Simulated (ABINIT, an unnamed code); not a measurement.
## How the form of the self-energy moves the gap of Sr2TaGaO6 (I4/m)

How much does the gap of Sr2TaGaO6 (I4/m) depend on the approximation to the self-energy?

Calculated with ABINIT 10.8.3; LDA and many-body steps on it, plane waves.

This is a report of a sequence of runs, with most program output left out.

## 1. Starting point

Symmetry: I4/m, No. 87, tetragonal system. Conventional cell: a = 5.575 Å, b = 5.575 Å, c = 7.895 Å, α = 90.00°, β = 90.00°, γ = 90.00°. Nearest to Sr lie 12 O at 2.70 to 2.89 Å. Nearest to Ta lie 6 O at 1.97 to 1.98 Å. Nearest to Ga lie 6 O at 1.97 to 1.98 Å. Nearest to O lie 1 Ga at 1.97 Å and 1 Ta at 1.97 Å and 4 Sr at 2.79 Å. Nearest to O lie 1 Ga at 1.98 Å and 1 Ta at 1.98 Å and 4 Sr at 2.70 to 2.89 Å. Farther neighbours and most contacts between anions are not listed.

The cell and positions come from the Crystallography Open Database and are kept as given unless a step says otherwise. Spin-orbit coupling is left out unless a step names it.

## 2. Empty states on the mesh, 2×2×2 mesh, 275 bands

This step: ABINIT 10.8.3; DFT, LDA, plane waves, norm-conserving pseudopotentials.

The sums over transitions need many empty states on a uniform mesh; this step solves for them.

Input file run.abi:

```
acell 3*1.0 Angstrom
rprim 
  -2.787695000000 2.787695000000 3.947450000000
  2.787695000000 -2.787695000000 3.947450000000
  2.787695000000 2.787695000000 -3.947450000000
ntypat 4
znucl 38 73 31 8
natom 10
typat 1 1 2 3 4 4 4 4 4 4
xred 
  0.750000000000 0.250000000000 0.500000000000
  0.250000000000 0.750000000000 0.500000000000
  0.500000000000 0.500000000000 0.000000000000
  0.000000000000 0.000000000000 0.000000000000
  0.249900000000 0.249900000000 0.000000000000
  0.750100000000 0.750100000000 0.000000000000
  0.232700000000 0.267100000000 0.499800000000
  0.267100000000 0.767300000000 0.034400000000
  0.767300000000 0.732900000000 0.500200000000
  0.732900000000 0.232700000000 0.965600000000
pp_dirpath "pseudos"
pseudos "Sr.upf, Ta.upf, Ga.upf, O.upf"
ecut 62
ngkpt 2 2 2
nshiftk 1
shiftk 0 0 0
kptopt 1
chksymbreak 0
iscf -2
irdden 1
istwfk *1
nband 275
nbdbuf 24
tolwfr 1e-09
nstep 60
prtvol 0
indata_prefix "in"
outdata_prefix "out"
tmpdata_prefix "tmp"
```

Command:

```sh
OMP_NUM_THREADS=4 mpirun -n 4 abinit run.abi > log
```

It took 2.3 min on 4 MPI ranks of Arm Neoverse V2, shared host; peak memory 0.89 GiB.

This step gave:

| Property | Result |
| --- | --- |
| gap | 3.980 eV |
| k of the valence top | 0, 0, 0 |
| k of the conduction bottom | 0, 0, 0 |
| least direct gap | 3.980 eV |
| k points computed | 4 |
| lowest point of the top converged band, above the valence top | 71.0517 eV |

On this mesh the gap is 3.980 eV.

The density comes from a self-consistent run that is not shown.

## 3. Screening, 2×2×2 mesh, 133 bands, screening to 114.3 eV

The RPA dielectric matrix is built and inverted for each q.

This step: RPA screening on LDA, plane waves, norm-conserving pseudopotentials.

Changes to run.abi since step 2:

```diff
@@ -28,10 +28,11 @@
 chksymbreak 0
-iscf -2
-irdden 1
 istwfk *1
-nband 275
-nbdbuf 24
-tolwfr 1e-09
-nstep 60
-prtvol 0
+occopt 1
+irdwfk 1
+optdriver 3
+nband 133
+ecuteps 4.2
+inclvkb 2
+awtr 1
+symchi 1
 indata_prefix "in"
```

Command:

```sh
OMP_NUM_THREADS=1 mpirun -n 16 abinit run.abi > log
```

Elapsed: 80 s, on 16 MPI ranks; peak memory 29 GiB; 21 min of CPU time.

This step gave:

```yaml
eps_infinity_with_local_fields_on_this_mesh_along_the_program_s_q_direction: 4.988
the_same_without_local_fields: 5.510
plasma_frequency: 34.19 eV
plane_waves_in_the_screening_matrix: 331
```

Local fields lower ε∞ by 9 %. On a Γ-centred mesh this coarse the value itself is usually too large, while a short band sum pulls it down.

## 4. G0W0, Godby-Needs plasmon pole

The self-energy is evaluated for the states that the input lists, and the levels follow from it, in one-shot runs by the linearised quasiparticle equation.

This step: G0W0 on LDA, plane waves, norm-conserving pseudopotentials.

Changes to run.abi since step 3:

```diff
@@ -31,8 +31,15 @@
 irdwfk 1
-optdriver 3
+optdriver 4
 nband 133
+gwcalctyp 0
+ecutsigx 62
+symsigma 1
+nkptgw 1
+kptgw 
+  0.0000000000 0.0000000000 0.0000000000
+bdgw 
+  51 54
 ecuteps 4.2
-inclvkb 2
-awtr 1
-symchi 1
+irdscr 1
+ppmodel 1
 indata_prefix "in"
```

Run time: 10 s. Hardware: 16 MPI ranks; peak memory 11 GiB; 2.7 min of CPU time.

Numbers from this step:

- G0W0 gap on the points computed: 5.546 eV
- starting gap on the mesh: 3.980 eV
- k of the valence top: 0, 0, 0
- k of the conduction bottom: 0, 0, 0
- Z at the valence top: 0.794
- Z at the conduction bottom: 0.839
- least direct G0W0 gap on the computed points: 5.546 eV

The gap on the mesh goes from 3.98 eV to 5.55 eV, a correction of +1.57 eV.

## 5. G0W0, Hybertsen-Louie plasmon pole

Changes to run.abi since step 4:

```diff
@@ -43,3 +43,3 @@
 irdscr 1
-ppmodel 1
+ppmodel 2
 indata_prefix "in"
```

It took 10 s on 16 MPI ranks; peak memory 10 GiB.

This step gave:

```
G0W0 gap on the points computed              : 6.279 eV
starting gap on the mesh                     : 3.980 eV
k of the valence top                         : 0, 0, 0
k of the conduction bottom                   : 0, 0, 0
Z at the valence top                         : 0.876
Z at the conduction bottom                   : 0.892
least direct G0W0 gap on the computed points : 6.279 eV
```

Against G0W0 in ABINIT (2×2×2 mesh, 133 bands, screening to 114.3 eV, Godby-Needs plasmon pole), the gap moves by +0.733 eV.

## 6. G0W0, Engel-Farid plasmon pole

Changes to run.abi since step 5:

```diff
@@ -43,3 +43,3 @@
 irdscr 1
-ppmodel 2
+ppmodel 4
 indata_prefix "in"
```

Wall time 10 s (16 MPI ranks); peak memory 9 GiB.

Numbers from this step:

```yaml
g0w0_gap_on_the_points_computed: 5.684 eV
starting_gap_on_the_mesh: 3.980 eV
k_of_the_valence_top: 0, 0, 0
k_of_the_conduction_bottom: 0, 0, 0
least_direct_g0w0_gap_on_the_computed_points: 5.684 eV
```

Against G0W0 in ABINIT (2×2×2 mesh, 133 bands, screening to 114.3 eV, Godby-Needs plasmon pole), the gap moves by +0.138 eV.

## 7. One-shot Hartree-Fock

This step: one-shot Hartree-Fock on LDA, plane waves, norm-conserving pseudopotentials.

Changes to run.abi since step 6:

```diff
@@ -32,4 +32,4 @@
 optdriver 4
-nband 133
-gwcalctyp 0
+nband 56
+gwcalctyp 5
 ecutsigx 62
@@ -41,5 +41,4 @@
   51 54
-ecuteps 4.2
-irdscr 1
-ppmodel 4
+ixc_sigma 40
+fftgw 31
 indata_prefix "in"
```

It took 8.6 s on 16 MPI ranks; peak memory 10 GiB; 2.3 min of CPU time.

This step gave:

* quasiparticle gap on the points computed: 13.61 eV
* starting gap on the mesh: 3.980 eV
* k of the valence top: 0, 0, 0
* k of the conduction bottom: 0, 0, 0
* least direct quasiparticle gap on the computed points: 13.61 eV

Against G0W0 in ABINIT (2×2×2 mesh, 133 bands, screening to 114.3 eV, Godby-Needs plasmon pole), the gap moves by +8.068 eV.

## 8. Screening, 2×2×2 mesh, 133 bands, screening to 114.3 eV

This step: RPA screening on LDA, plane waves, norm-conserving pseudopotentials.

Changes to run.abi since step 7:

```diff
@@ -31,14 +31,14 @@
 irdwfk 1
-optdriver 4
-nband 56
-gwcalctyp 5
-ecutsigx 62
-symsigma 1
-nkptgw 1
-kptgw 
-  0.0000000000 0.0000000000 0.0000000000
-bdgw 
-  51 54
-ixc_sigma 40
-fftgw 31
+optdriver 3
+nband 133
+ecuteps 4.2
+inclvkb 2
+awtr 1
+symchi 1
+gwcalctyp 2
+nfreqre 16
+freqremax 40 eV
+nfreqim 8
+spmeth 1
+nomegasf 120
 indata_prefix "in"
```

Run time: 80 s. Hardware: 16 MPI ranks; peak memory 33 GiB.

Numbers from this step:

- ε∞ with local fields, on this mesh, along the program's q direction: 5.056
- the same without local fields: 5.593
- plasma frequency: 34.19 eV
- plane waves in the screening matrix: 331

## 9. G0W0, contour deformation

This step: G0W0 on LDA, plane waves, norm-conserving pseudopotentials.

Changes to run.abi since step 8:

```diff
@@ -31,14 +31,14 @@
 irdwfk 1
-optdriver 3
+optdriver 4
 nband 133
+gwcalctyp 2
+ecutsigx 62
+symsigma 1
+nkptgw 1
+kptgw 
+  0.0000000000 0.0000000000 0.0000000000
+bdgw 
+  51 54
 ecuteps 4.2
-inclvkb 2
-awtr 1
-symchi 1
-gwcalctyp 2
-nfreqre 16
-freqremax 40 eV
-nfreqim 8
-spmeth 1
-nomegasf 120
+irdscr 1
 indata_prefix "in"
```

Wall time 10 s (16 MPI ranks); peak memory 10 GiB; 2.7 min of CPU time.

This step gave:

```yaml
g0w0_gap_on_the_points_computed: 5.527 eV
starting_gap_on_the_mesh: 3.980 eV
k_of_the_valence_top: 0, 0, 0
k_of_the_conduction_bottom: 0, 0, 0
least_direct_g0w0_gap_on_the_computed_points: 5.527 eV
```

Against G0W0 in ABINIT (2×2×2 mesh, 133 bands, screening to 114.3 eV, Godby-Needs plasmon pole), the gap moves by −0.019 eV.

## 10. Side by side

Times are wall times on 16 MPI ranks of Arm Neoverse V2, shared host, good to a factor of about two. A run's time includes the screening step that it read.

```csv
run,mesh,bands,screening cutoff (eV),DFT gap (eV),gap on the mesh (eV),direct (eV),ε∞ used,time
"G0W0, Godby-Needs plasmon pole",2×2×2,133,114.3,3.980,5.546,5.546,4.99,90 s
"G0W0, Hybertsen-Louie plasmon pole",2×2×2,133,114.3,3.980,6.279,6.279,4.99,90 s
"G0W0, Engel-Farid plasmon pole",2×2×2,133,114.3,3.980,5.684,5.684,4.99,90 s
one-shot Hartree-Fock,2×2×2,-,-,3.980,13.614,13.614,-,8.6 s
"G0W0, contour deformation",2×2×2,133,114.3,3.980,5.527,5.527,5.06,90 s
```

## 11. What came out

| Item | Value |
| --- | --- |
| G0W0, Godby-Needs plasmon pole | 5.546 eV |
| G0W0, Hybertsen-Louie plasmon pole | 6.279 eV |
| G0W0, Engel-Farid plasmon pole | 5.684 eV |
| one-shot Hartree-Fock | 13.614 eV |
| G0W0, contour deformation | 5.527 eV |
| known limits | not at the basis limit; no spin-orbit coupling; coarse k mesh |

What this shows: G0W0, Hybertsen-Louie plasmon pole: +0.733 eV against G0W0, Godby-Needs plasmon pole. G0W0, Engel-Farid plasmon pole: +0.138 eV against G0W0, Godby-Needs plasmon pole. One-shot Hartree-Fock: +8.068 eV against G0W0, Godby-Needs plasmon pole. G0W0, contour deformation: −0.019 eV against G0W0, Godby-Needs plasmon pole. Bare exchange alone opens the gap to 13.61 eV; against G0W0, correlation takes back 8.07 eV. Bands and cutoff are finite, so the gap is not at the basis limit. The miss can reach some tenths of an eV and take either sign; the mesh is an error of its own. In the G0W0 runs levels were corrected at 1 k point alone, so a gap called «on the mesh» is the least over those, and an edge elsewhere would be missed. The 2×2×2 mesh is coarse for this cell, which bears on the long-range parts of exchange and screening. The many-body steps are scalar-relativistic: spin-orbit coupling is not in them.

[Paths, hosts, dates, memory and timing lines, banners, echoed tables and standing remarks are left out of the program output.]

[Logs are printed without paths, hosts, clocks, repeated set-up lines and the standing remarks that a program may print on its own settings, such as how far it seeks lower states.]

[Runs of the session that timed out or met a known fault of the program may be left out.]

[Hosts, paths, dates, database ids (printed as entryN), source tags and the programs' standing remarks are cut or masked in the printed files.]

[G0W0 gaps are taken among the corrected bands and points alone; a level outside them can change the order at an edge.]

[Where the unnamed code stands beside ABINIT at settings called matched, ABINIT's density can come from a denser mesh and the files from another edition; pairs whose starting gaps differed by over 0.03 eV were left out, so agreement reads better than it is.]
